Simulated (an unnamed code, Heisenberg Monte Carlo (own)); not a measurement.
# MnS (Alabandite): checking a spin model with pencil and paper

Given the computed couplings of MnS (Alabandite), work out by hand what they imply, and check the program's own numbers.

Calculated with the unnamed code; PBEsol with U = 4 eV on Mn d; plane-wave spin-polarised DFT, collinear, default PAW files, exchange couplings from one run's states.

Experimental background.

“Single-Crystal and Powder Neutron Diffraction Study of FeXMn1-XS Solid Solutions” (2011, arxiv:1108.4537) reports for MnS, rock salt, by neutron diffraction (x = 0): ordering temperature (Neel temperature) 150 K.

In doubt: couplings from runs with rigid moments are approximate, which bears on exchange couplings and what follows from them.

## (1) Set-up

The structure is cubic, space group Fm-3m (No. 225). The conventional cell has a = 5.224 Å, b = 5.224 Å, c = 5.224 Å, α = 90.00°, β = 90.00°, γ = 90.00°. Mn has 6 S at 2.61 Å nearest. S has 6 Mn at 2.61 Å nearest. Farther neighbours and most contacts between anions are not listed.

Structure file:

```cif
data_structure
_symmetry_space_group_name_H-M 'P 1'
_symmetry_Int_Tables_number 1
_cell_length_a 3.6936
_cell_length_b 3.6936
_cell_length_c 7.3873
_cell_angle_alpha 60.000
_cell_angle_beta 60.000
_cell_angle_gamma 60.000
_cell_volume 71.27
loop_
_atom_site_label
_atom_site_type_symbol
_atom_site_fract_x
_atom_site_fract_y
_atom_site_fract_z
_atom_site_occupancy
Mn1 Mn 0.00000 0.00000 0.00000 1
Mn2 Mn 0.00000 0.00000 0.50000 1
S3 S 0.50000 0.50000 0.25000 1
S4 S 0.50000 0.50000 0.75000 1
```

## (2) What the run gave

The input, input.yaml:

```yaml
crystal:
  lattice:
    - [0.0, 2.6118, 2.6118]
    - [2.6118, 0.0, 2.6118]
    - [5.2236, 5.2236, 0.0]
  atoms:
    - { symbol: Mn, position: [0.0, 0.0, 0.0], spin: 4.4 }
    - { symbol: Mn, position: [0.0, 0.0, 0.5], spin: -4.4 }
    - { symbol: S, position: [0.5, 0.5, 0.25] }
    - { symbol: S, position: [0.5, 0.5, 0.75] }
magnetization:
  spin_polarized: true
kpoints:
  mp_grid: { grid: [10, 10, 5] }
  band_path:
    path:
      - [0.0, 0.0, 0.0]
      - [0.0, 0.0, -0.5]
      - [0.3125, 0.625, 0.125]
      - [0.3125, 0.6875, 0.5]
      - [0.5, 0.5, 0.5]
      - [0.0, 0.0, 0.0]
      - [0.34375, 0.6875, 0.6875]
    npoints: 11
hamiltonian:
  xc: pbesol
  hubbard:
    sites: [{ species: Mn, l: d, u_eff: 4.0, starting_ns: occupation_matrices }]
scf:
  occupations: { method: fermi_dirac, width: 0.1 }
  lower_state_search: "off"
output:
  write_bands: true
  eigenstates:
    nscf_kmesh: { grid: [10, 10, 5] }
    top_band: c42
    exchange_couplings: { magnetic: [{ species: Mn }] }
checkpoint:
  read: ground.run
```

Run with:

```console
$ dft run input.yaml --threads 4 --pin off --max-ram 8192MiB --backend cpu --events-out ev --progress --plain --runs-dir out
```

Numbers of over 12 decimals in the logs are rounded to 6 here.

What it wrote:

```text
[...]
k-point 1 ↑: bands = [... 17 lower, 8.0531, 8.0531, 8.9580, 8.9580, 12.4377, 12.5364, 12.5364, 12.8473, ... 6 higher]
  k-point 2 ↑: bands = [... 17 lower, 7.7980, 7.7980, 9.2684, 9.2684, 12.2635, 12.4612, 12.4612, 13.1192, ... 6 higher]
  k-point 57 ↓: bands = [... 17 lower, 5.9728, 6.5470, 7.3838, 8.4197, 12.0750, 12.8784, 12.9813, 13.0036, ... 6 higher]
Occupation matrices written to <dir>
[key lines of the parts left out:]
SCF converged after 11 iterations
Magnetization: 0.0000 μB (21.0000 up, 21.0000 down)
Free energy (F): -9507.397568 eV
Fermi energy:    10.390629 eV
```

Wall time 3.9 min (4 threads of Arm Neoverse V1, shared host); peak memory 1.4 GiB.

This run about the antiferromagnetic state, at constrained moments, gave the couplings below. The convention is E = −Σ J_ij e_i·e_j over ordered pairs of unit vectors, so every pair counts twice and J > 0 favours parallel moments. The Mn atoms that carry the moments see the same couplings, so one of them stands for all; s is +1 for neighbours whose moment is parallel in this state and −1 for opposed ones.

```csv
distance (Å),neighbours z,s,J (meV)
3.69,6,+1,-0.588
3.69,6,-1,-0.539
5.22,6,-1,-2.35
6.40,6,+1,-0.095
6.40,6,+1,-0.0889
6.40,12,-1,-0.109
7.39,6,+1,-0.233
7.39,6,+1,-0.249
8.26,12,+1,-0.0793
8.26,12,-1,-0.0838
9.05,8,-1,-0.0228
```

Shells beyond 9.05 Å are left out: from this cut on the running sum stays, over the next shells, within 2.5 % of the sum out to 11.1 Å, so closeness to the program's value is partly built in; the exercise shows the formula.

## (3) Mean-field temperature

Replace the neighbours of one spin by their thermal mean, ⟨e_j⟩ = s_j m ẑ. Since each pair enters the energy twice, the spin feels E = −h e_z with h = 2 J₀ m and J₀ = Σ z s J. A classical unit vector in this field has m = L(h/k_BT), and the Langevin function starts as L(x) ≈ x/3. A solution with m ≠ 0 first appears where 2 J₀/(3 k_BT) = 1.

| distance (Å) | z × s × J | term (meV) | running J₀ (meV) | 2 J₀/3k_B (K) |
| --- | --- | --- | --- | --- |
| 3.69 | 6 × (+1) × (-0.588) | -3.53 | -3.53 | -27.3 |
| 3.69 | 6 × (-1) × (-0.539) | 3.23 | -0.294 | -2.27 |
| 5.22 | 6 × (-1) × (-2.35) | 14.1 | 13.8 | 107 |
| 6.40 | 6 × (+1) × (-0.095) | -0.570 | 13.2 | 102 |
| 6.40 | 6 × (+1) × (-0.0889) | -0.533 | 12.7 | 98.3 |
| 6.40 | 12 × (-1) × (-0.109) | 1.31 | 14.0 | 108 |
| 7.39 | 6 × (+1) × (-0.233) | -1.40 | 12.6 | 97.6 |
| 7.39 | 6 × (+1) × (-0.249) | -1.49 | 11.1 | 86.0 |
| 8.26 | 12 × (+1) × (-0.0793) | -0.952 | 10.2 | 78.7 |
| 8.26 | 12 × (-1) × (-0.0838) | 1.01 | 11.2 | 86.4 |
| 9.05 | 8 × (-1) × (-0.0228) | 0.182 | 11.4 | 87.8 |

With k_B = 0.08617 meV/K: T = 2 × 11.36 / (3 × 0.08617) = 87.8 K. The program, summing all shells, gives 89.3 K.

## (4) Energies of other orders

The energy of a collinear order is −Σ z s J a spin, with the signs s of that order. Summed by program over every pair out to 11.1 Å, against the free energies of self-consistent runs at a smearing of 0.1 eV (meV a magnetic atom, above «antiferro q=(0,0,1/2) +−»; q in fractions of the reciprocal vectors of the smallest cell):

| typed order | from the couplings | self-consistent | largest moment (μB) |
| --- | --- | --- | --- |
| antiferro q=(0,1/2,1/2) +− | 24.8 | 33.8 | 4.48 |
| ferro + | 39.8 | 50.0 | 4.50 |

## (5) Summary of results

```yaml
j0_from_the_table: 11.4 meV
mean_field_temperature_by_hand: 87.8 K
mean_field_temperature_of_the_program: 89.3 K
```

**Reading.** The table gives J₀ = 11.4 meV and a mean-field temperature of 87.8 K, 1.6 % from the program's value. Summed by distance, the neighbours at 5.22 Å support the order most, with 14.1 meV. The negative terms, 6 of 11, work against the order and lower J₀ by 8.47 meV together. The couplings miss the energies of the other orders by up to 27 %; leaving out the last 1 Å of pairs moves the sums by up to 0.251 meV. Monte Carlo (own code) at these settings puts a heat-capacity peak at 53.3 K, with an order of 0.19 along this pattern at the lowest temperature, so the peak need not be this order's. Mean field leaves out fluctuations and overshoots; the program gave no Tyablikov temperature for this state. Possible causes of the miss against experiment: the U used is a customary value (see the range over U); the sums over empty bands are not converged; classical spins order lower than quantum ones.

Caveats: The temperatures are classical; the common factor (S+1)/S = 1.4 would raise each of them, so which level comes nearest to experiment can rest on a cancellation. Couplings at another state differ pair by pair by 21 % of their summed size (both at rigid moments); this tests the other formula, not the couplings tabled. In sibling runs with other settings (the Hubbard U, the kind of rotation, the functional and Hund's J; 1 of 7 at rigid moments) the mean-field temperature, where this order stays the lowest by its couplings, runs from 36.0 to 133 K; it is not, or not firmly, in 5 (U = 0, rigid moments, LDA with U = 4 eV on Mn d and U = 2.4 eV on Mn d, among others). This exercise is set only for crystals whose listed pairs give the program's mean-field value within 4 %, so that agreement is no test of the method. Temperatures are for classical spins of fixed length. The cell is a database entry; whether it is the phase that this substance takes at low temperature was not checked, so the results belong to this structure alone. The program's own search for lower states was off in the run that this rests on.

Computed beside measured:

```
                quantity  measured  mean field, by hand
ordering temperature (K)       150         88 (-41.4 %)
```

Measured values from arxiv:1108.4537 (2011).

**Verdict.** The ordering temperature is off by -41.4 %. Mean-field temperatures run high for given couplings and spin length. No cell relaxation is part of this session. Limits of convergence are named above.

[Logs and program files are shortened in this print: banners, set-up blocks, solver, clock and traceback lines can be left out without a mark of their own.]

[Logs are printed without paths, hosts, clocks, repeated set-up lines and the standing remarks that a program may print on its own settings, such as how far it seeks lower states.]

[Hosts, paths, dates, database ids (printed as entryN), source tags and the programs' standing remarks are cut or masked in the printed files.]

[Where a cell is said to come from a database of computed structures, the database is the Materials Project.]
